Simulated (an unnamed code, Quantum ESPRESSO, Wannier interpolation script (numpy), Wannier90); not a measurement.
# HgSe: spin Hall conductivity from Wannier functions, part 2 of 2

Wanted: a Wannier model of HgSe with spin–orbit coupling and its spin Hall conductivity.

Quantum ESPRESSO and Wannier90; PBE, plane waves, spinors with spin–orbit coupling; Wannier interpolation.

So far. Step 2 (The state with spin–orbit coupling): The run, held to time reversal, converged; its Fermi energy lies at 9.24 eV on this program's zero.

## 7. Check of the interpolation

Level of this step: PBE plane-wave DFT on spinors with spin-orbit coupling, PseudoDojo norm-conserving fully relativistic potentials; Wannier interpolation (Wannier90).

Before any sum the model is held against the path.

Input file w.win:

```
(the same file with)
geninterp = true
```

Command:

```
$ OMP_NUM_THREADS=1 postw90.x w > geninterp.out
```

What it wrote:

```text
[excerpt: banners, tables of k-points and intermediate centres left out]
                                    SYSTEM
                                    ------
                              Lattice Vectors (Ang)
                    a_1     0.000000   3.039000   3.039000
                    a_2     3.039000   0.000000   3.039000
                    a_3     3.039000   3.039000   0.000000
                   Unit Cell Volume:      56.13350  (Ang^3)
                        Reciprocal-Space Vectors (Ang^-1)
                    b_1    -1.033759   1.033759   1.033759
                    b_2     1.033759  -1.033759   1.033759
                    b_3     1.033759   1.033759  -1.033759
 *----------------------------------------------------------------------------*
 |   Site       Fractional Coordinate          Cartesian Coordinate (Ang)     |
 +----------------------------------------------------------------------------+
 | hg   1   0.00000   0.00000   0.00000   |    0.00000   0.00000   0.00000    |
 | se   1   0.25000   0.25000   0.25000   |    1.51950   1.51950   1.51950    |
 *----------------------------------------------------------------------------*
 *-------------------------------- POSTW90 -----------------------------------*
 |  Number of Wannier Functions               :                20             |
 |  Number of electrons per state             :                 1             |
 |  Scissor shift applied to conduction bands :             0.000             |
 |  Number of valence bands                   :       not defined             |
 |  Fermi energy (eV)                         :             0.000             |
 |  Output verbosity (1=low, 5=high)          :                 1             |
 |  Timing Level (1=low, 5=high)              :                 1             |
[... cut ...]
 |  Global interpolation k-points defined     :                 F             |
 *----------------------------------------------------------------------------*
 *----------------------------------------------------------------------------*
 *------------------------Generic Band Interpolation--------------------------*
 |  Compute Properties at given k-points      :                 T             |
 |  Calculate band gradients                  :                 F             |
 |  Write data into a single file             :                 T             |
 *----------------------------------------------------------------------------*
 *---------------------------------- K-MESH ----------------------------------*
 +----------------------------------------------------------------------------+
 |                    Distance to Nearest-Neighbour Shells                    |
 |                    ------------------------------------                    |
 |          Shell             Distance (Ang^-1)          Multiplicity         |
 |          -----             -----------------          ------------         |
 +----------------------------------------------------------------------------+
 | The b-vectors are chosen automatically                                     |
 | The following shells are used:                       1                     |
 +----------------------------------------------------------------------------+
 |                        Shell   # Nearest-Neighbours                        |
 |                        -----   --------------------                        |
 |                          1               8                                 |
 +----------------------------------------------------------------------------+
 | Completeness relation is fully satisfied [Eq. (B1), PRB 56, 12847 (1997)]  |
 +----------------------------------------------------------------------------+
 |                  b_k Vectors (Ang^-1) and Weights (Ang^2)                  |
 |                  ----------------------------------------                  |
 |            No.         b_k(x)      b_k(y)      b_k(z)        w_b           |
 |            ---        --------------------------------     --------        |
 +----------------------------------------------------------------------------+
 |                           b_k Directions (Ang^-1)                          |
 |                           -----------------------                          |
 |            No.           x           y           z                         |
 |            ---        --------------------------------                     |
 +----------------------------------------------------------------------------+
 Reading restart information from file w.chk :
 written on   at 20:24:33 ... done
 *---------------------------------------------------------------------------*
 |                      Generic Band Interpolation routines                  |
 *---------------------------------------------------------------------------*
 |                                All done.                                  |
 *---------------------------------------------------------------------------*
 *===========================================================================*
 *===========================================================================*
 All done: postw90 exiting
```

Wannier model against the run's bands. Electronic bands along the path, in eV, zero at the Fermi level; # counts the bands kept:

```csv
point,#7,#8,#9,#10,#11,#12
Γ,-0.24,-0.24,-0.01,-0.01,-0.01,-0.01
halfway,-1.41,-1.41,-1.34,-1.34,2.33,2.33
X,-2.44,-2.44,-2.42,-2.42,3.47,3.47
halfway,-2.75,-2.60,-2.34,-2.29,3.42,3.53
U,-3.14,-2.94,-2.04,-1.95,3.31,3.48
halfway,-3.03,-2.82,-2.22,-2.03,3.28,3.47
K,-3.14,-2.94,-2.04,-1.95,3.31,3.48
halfway,-1.78,-1.67,-0.71,-0.58,2.01,2.04
Γ,-0.24,-0.24,-0.01,-0.01,-0.01,-0.01
halfway,-0.71,-0.71,-0.59,-0.45,1.40,1.40
L,-1.18,-1.18,-0.98,-0.98,1.96,1.96
```

The same for DFT:

```csv
point,#7,#8,#9,#10,#11,#12
Γ,-0.24,-0.24,-0.01,-0.01,-0.01,-0.01
X,-2.44,-2.44,-2.42,-2.42,2.71,2.71
U,-3.10,-2.90,-2.04,-1.96,2.80,2.87
K,-3.10,-2.90,-2.04,-1.96,2.80,2.87
Γ,-0.24,-0.24,-0.01,-0.01,-0.01,-0.01
L,-1.18,-1.18,-0.98,-0.98,1.01,1.01
```

Numbers from this step:

```
miss along the path near the Fermi energy, r.m.s.  : 0.0127 eV
miss along the path near the Fermi energy, largest : 0.0432 eV
```

## 8. Interpolation on dense meshes

The spin Berry curvature peaks sharply where spin–orbit coupling splits states near the Fermi energy, so the sum is repeated on finer meshes, and a temperature smooths the occupation step.

A script takes Wannier90's subspace and gauge as they are, with no iterations of its own, and reads the exact spin matrices. Pairs of states closer than 0.02 eV are damped in the spin and orbital sums (the key broadening serves the optics alone). Meshes are rounded to multiples of the Wannier mesh, and the results are averaged over the point group, which imposes its zeros and equalities. 

Input file berry.in:

```
seed = w
model = wannier90
reduce_mesh = true
fermi_energy = 9.24166
temperature = 100
threads = 2
electrons = 18
meshes = 28 28 28  60 60 60  88 88 88
outer_window = -4.54 19.38
frozen_window = -4.54 9.13
broadening = 0.05
plane = -0.5 -0.5 -0.0  1 0 0  0 1 0
plane_points = 61
node_window = 0.2
node_mesh = 14
```

Command:

```
$ python berry.py berry.in
```

What it wrote:

```text
Wannier interpolation of Berry-phase quantities

 bands 32, functions 20, k-points 64 (4 4 4), neighbours 8
 states in the outer window: 28 to 31; frozen: 16 to 18
 subspace: Omega_I = 21.0116 A^2 [...]; least singular value of the projections 4.55e-01; [...]; share on the trial orbitals 0.9782
 total spread 27.1793 A^2
   n      centre (A)                     spread (A^2)
   1    0.0000    0.0000    0.0000     2.0314
   2    0.0000    0.0000    0.0000     2.0314
   3    0.0000    0.0000    0.0000     0.7566
   4    0.0000    0.0000    0.0000     0.7566
   5    0.0000    0.0000    0.0000     0.7660
   6    0.0000    0.0000    0.0000     0.7660
[...]
sums are averaged over 48 operations of the point group (24 with time reversal)
 Fermi level of the model for 18 electrons at 100 K: 9.2503 eV (+9 meV from the typed one)
 model ready after 2 s

 anomalous Hall conductivity at the Fermi level (S/cm)
   mesh            T = 0: yz          zx          xy    |  T: yz          zx          xy       seconds   points summed
   28   28   28          0.0         0.0         0.0  |         0.0         0.0         0.0       8.9     21952
   60   60   60          0.0         0.0         0.0  |         0.0         0.0         0.0       3.3      7680
   88   88   88          0.0         0.0         0.0  |         0.0         0.0         0.0       8.6     20992
 mesh 28 28 28: spin Hall z:xy x:yz y:zx     -31.1     -31.1     -31.1; orbital    -226.2    -226.2    -226.2; Nernst   0.000   0.000   0.000
 mesh 60 60 60: spin Hall z:xy x:yz y:zx     -31.3     -31.3     -31.3; orbital    -226.2    -226.2    -226.2; Nernst   0.000   0.000   0.000
 mesh 88 88 88: spin Hall z:xy x:yz y:zx     -30.7     -30.7     -30.7; orbital    -225.9    -225.9    -225.9; Nernst   0.000   0.000   0.000
 largest part removed by the averaging on the shifted mesh 28 28 28 (noise of model and mesh): ahc 4, shc 7, ohc 5

 at the Fermi level, T = 100 K: states below 18.000, density of states 0.011 /eV a cell
[...]
plasma energies xx yy zz (eV):    0.097    0.097    0.097
[...]
spin Hall conductivity ((hbar/e) S/cm); rows current, columns field
   x         0.0        0.0        0.0
             0.0        0.0      -30.7
             0.0       30.7        0.0
   y         0.0        0.0       30.7
             0.0        0.0        0.0
           -30.7        0.0        0.0
   z         0.0      -30.7        0.0
            30.7        0.0        0.0
             0.0        0.0        0.0
 orbital (atom-centred) Hall conductivity ((hbar/e) S/cm); rows current, columns field
   x         0.0        0.0        0.0
             0.0        0.0     -225.9
             0.0      225.9        0.0
   y         0.0        0.0      225.9
             0.0        0.0        0.0
          -225.9        0.0        0.0
   z         0.0     -225.9        0.0
           225.9        0.0        0.0
             0.0        0.0        0.0
[...]
curvature map on 61 x 61 points: largest |Omega| x y z (A^2)       43.0       43.0        0.0

 touching points of neighbouring bands within 0.2 eV: 5 found (0 s; the search isn't exhaustive)
    k (fractional)              lower band  E-EF (eV)  Chern number
   0.0003   0.0000   0.0000       18      -0.015 line or unresolved
   0.0215   0.0215   0.0000       17      -0.030 line or unresolved
   0.0000  -0.0510  -0.0510       17      -0.093 line or unresolved
  -0.0510  -0.0510   0.0000       17      -0.093 line or unresolved
  -0.0510   0.0000  -0.0510       17      -0.093 line or unresolved

 done after 25 s
```

The job ended after 25 s (2 threads; peak memory 0.14 GiB; 48 s of CPU time).

The frozen window ends too close to the Fermi energy, so its sums are not taken as properties.

Read from the output:

| Quantity | Value |
| --- | --- |
| least singular value of the projections | 0.4551 |
| miss along the path near the Fermi energy, r.m.s. | 0.0127 eV |
| miss along the path near the Fermi energy, largest | 0.0432 eV |

## 9. Spin Hall conductivity by postw90

postw90 gives one component by its own formula, as a check of size and sign.

Input file w.win:

```
(the same file with)
berry = true
berry_task = shc
shc_method = qiao
berry_kmesh = 24 24 24
shc_alpha = 1
shc_beta = 2
shc_gamma = 3
kubo_adpt_smr = false
kubo_smr_fixed_en_width = 0.02
fermi_energy_min = 8.2417
fermi_energy_max = 10.2417
fermi_energy_step = 0.1
```

Command:

```
$ OMP_NUM_THREADS=1 mpirun -n 2 postw90.x w > shc.out
```

What it wrote:

```text
[excerpt: banners, tables of k-points and intermediate centres left out]
                                    SYSTEM
                                    ------
                              Lattice Vectors (Ang)
                    a_1     0.000000   3.039000   3.039000
                    a_2     3.039000   0.000000   3.039000
                    a_3     3.039000   3.039000   0.000000
                   Unit Cell Volume:      56.13350  (Ang^3)
                        Reciprocal-Space Vectors (Ang^-1)
                    b_1    -1.033759   1.033759   1.033759
                    b_2     1.033759  -1.033759   1.033759
                    b_3     1.033759   1.033759  -1.033759
 *----------------------------------------------------------------------------*
 |   Site       Fractional Coordinate          Cartesian Coordinate (Ang)     |
 +----------------------------------------------------------------------------+
 | hg   1   0.00000   0.00000   0.00000   |    0.00000   0.00000   0.00000    |
 | se   1   0.25000   0.25000   0.25000   |    1.51950   1.51950   1.51950    |
 *----------------------------------------------------------------------------*
 *-------------------------------- POSTW90 -----------------------------------*
 |  Number of Wannier Functions               :                20             |
 |  Number of electrons per state             :                 1             |
 |  Scissor shift applied to conduction bands :             0.000             |
 |  Number of valence bands                   :       not defined             |
 |  Fermi energy     :      21 steps from    8.242 to   10.242 eV             |
 |  Output verbosity (1=low, 5=high)          :                 1             |
 |  Timing Level (1=low, 5=high)              :                 1             |
[... cut ...]
 +----------------------------------------------------------------------------+
 | Completeness relation is fully satisfied [Eq. (B1), PRB 56, 12847 (1997)]  |
 +----------------------------------------------------------------------------+
 |                  b_k Vectors (Ang^-1) and Weights (Ang^2)                  |
 |                  ----------------------------------------                  |
 |            No.         b_k(x)      b_k(y)      b_k(z)        w_b           |
 |            ---        --------------------------------     --------        |
 +----------------------------------------------------------------------------+
 |                           b_k Directions (Ang^-1)                          |
 |                           -----------------------                          |
 |            No.           x           y           z                         |
 |            ---        --------------------------------                     |
 +----------------------------------------------------------------------------+
 Reading restart information from file w.chk :
 written on   at 20:24:33 ... done
 Reading overlaps from w.mmn in get_AA_R
 Reading spin matrices from w.spn in get_SS_R : Created
 Reading spin matrices from w.spn in get_SHC_R : Created
 Reading overlaps from w.mmn in get_SHC_R
 Properties calculated in module  b e r r y
   * Spin Hall Conductivity
     Qiao's SHC (Phys.Rev.B 98.214402)
     Fermi energy scan
 Calculation started
 Interpolation grid: 24 24 24
 Using fixed smearing
       fixed smearing width    0.020 eV
 Output data files related to Spin Hall conductivity:
   * w-shc-fermiscan.dat
 All done: postw90 exiting
```

T = 0 K, mesh [24, 24, 24]; the frozen window ends at -0.1 eV, and values beyond are untested. The spin Hall conductivity, z:xy by shift of the Fermi energy, zero at the Fermi energy typed for the model:

```csv
shift of the Fermi energy (eV),"spin Hall conductivity, z:xy ((hbar/e) S/cm)"
-1.000,-136
-0.900,-53.8
-0.800,-97.1
-0.700,-99.1
-0.600,-32
-0.500,44.4
-0.400,48.6
-0.300,50.6
-0.200,103
-0.100,52.5
0.000,-15.4
0.100,0.4
0.200,-0.8
0.300,-0.2
0.400,-102
0.500,-0.6
0.600,0
0.700,0
0.800,0
0.900,0
1.000,0
```

The scan is centred on the Fermi energy typed for the model. At zero temperature and on this coarse mesh it is a rough check.

## 10. Summary of results

```yaml
hall_conductivities: none obtained
```

In words: No Hall value is taken from this chain: the model missed its limits, as told above.

[Logs and program files are shortened in this print: banners, set-up blocks, solver, clock and traceback lines can be left out without a mark of their own.]

[Logs are printed without paths, hosts, clocks, repeated set-up lines and the standing remarks that a program may print on its own settings, such as how far it seeks lower states.]

[Hosts, paths, dates, database ids (printed as entryN), source tags and the programs' standing remarks are cut or masked in the printed files.]

[Where a cell is said to come from a database of computed structures, the database is the Materials Project.]

[Lattice constants of own cells that a recipe calls measured were typed without a cited source.]

[This study's Quantum ESPRESSO runs used version 7.5.]
